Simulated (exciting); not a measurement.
Consider Bi2O3, space group Pm.

```
Bi O
1.0
     4.21828    0.00000    0.00000
     0.00000    3.66641    0.00000
    -0.56983    0.00000    5.54980
Bi O
2 3
Cartesian
  1.8065 0.0000 2.7188
  0.1107 1.8332 0.1592
  0.0338 0.0000 1.4458
  0.8136 1.8332 3.7877
  2.0070 1.8332 1.2066
```

Absorber: atom 1, with 1 O at 2.18 Å, 2 O at 2.34 Å, 2 O at 2.38 Å and 1 O at 2.76 Å (6-fold, site symmetry m). Method: exciting, all-electron LAPW+lo, LDA, exchange and screened direct term (singlet BSE), 3×4×3 shifted k points, 30 conduction bands, |G+q| up to 3 bohr⁻¹ (2 in the exchange term), full RPA screening with nempty = 58, Lorentzian half width 2.99 eV.

Q: Predict the Bi L₃ near-edge structure at this level.

Bound core exciton? Yes on this mesh: the first bright state (over 5 % of the brightest) lies at -0.86 eV from the Kohn–Sham onset and at -0.94 eV from the lowest bare transition of its own mesh. Maxima (height): 11.1 eV (0.99) and 16.9 eV (1.00).

Energy from the Kohn–Sham onset, core level to the lowest empty state found on the meshes used; Im ε in relative units:

```tsv
E (eV)	Im ε
-11.5	0.04
-11.0	0.04
-10.5	0.05
-10.0	0.05
-9.5	0.05
-9.0	0.06
-8.5	0.06
-8.0	0.06
-7.5	0.07
-7.0	0.07
-6.5	0.08
-6.0	0.08
-5.5	0.09
-5.0	0.10
-4.5	0.11
-4.0	0.12
-3.5	0.13
-3.0	0.15
-2.5	0.16
-2.0	0.18
-1.5	0.20
-1.0	0.22
-0.5	0.24
0.0	0.26
0.5	0.28
1.0	0.29
1.5	0.31
2.0	0.33
2.5	0.35
3.0	0.38
3.5	0.41
4.0	0.44
4.5	0.48
5.0	0.53
5.5	0.59
6.0	0.64
6.5	0.70
7.0	0.75
7.5	0.80
8.0	0.85
8.5	0.89
9.0	0.92
9.5	0.95
10.0	0.97
10.5	0.98
11.0	0.98
11.5	0.98
12.0	0.98
12.5	0.97
13.0	0.96
13.5	0.96
14.0	0.96
14.5	0.96
15.0	0.97
15.5	0.98
16.0	0.99
16.5	1.00
17.0	1.00
17.5	0.99
18.0	0.98
18.5	0.95
```

With 36 k points the binding energies are rough, and fine structure above the first lines is partly noise of the mesh. Exchange and the short-range direct term aren't converged in the kernel cutoff. The zero comes from the unshifted 4×4×3 ground-state mesh; it is exact only where the band minimum lies on that mesh. The conduction states carry no spin here, so the exchange coupling to the spinor core hole is only partly held. This core level is treated alone, with no coupling to its spin–orbit partner. The Kohn–Sham onset, 13283 eV, is no photon energy (tabulated edge of the element: 13419 eV): the scale needs a rigid shift. No quasiparticle correction widens the gap or stretches the bands. Vibrations and energy-dependent lifetimes are left out. The structure is a Materials Project entry, computed there, and may be a hypothetical form.

Measured cost of the runs behind these results (exciting, LDA, LAPW, Bi2O3, 5 atoms), all on 4 MPI ranks of Intel Xeon at 2.50GHz (Skylake/Cascade Lake), shared host:

| run | k-mesh | empty bands | wall time |
| --- | --- | --- | --- |
| SCF | 4×4×3 | – | 5.9 min |
| core-level BSE, from stored matrix elements | 3×4×3 | 30 | 31 min |

Each time is that of one step. Some steps read the files of earlier runs, which need not all be listed here.

[Banner, clock and machine lines of the logs are left out without a mark of their own.]

[Logs are printed without paths, hosts, clocks, repeated set-up lines and the standing remarks that a program may print on its own settings, such as how far it seeks lower states.]

[Hosts, paths, dates, database ids (printed as entryN), source tags and the programs' standing remarks are cut or masked in the printed files.]
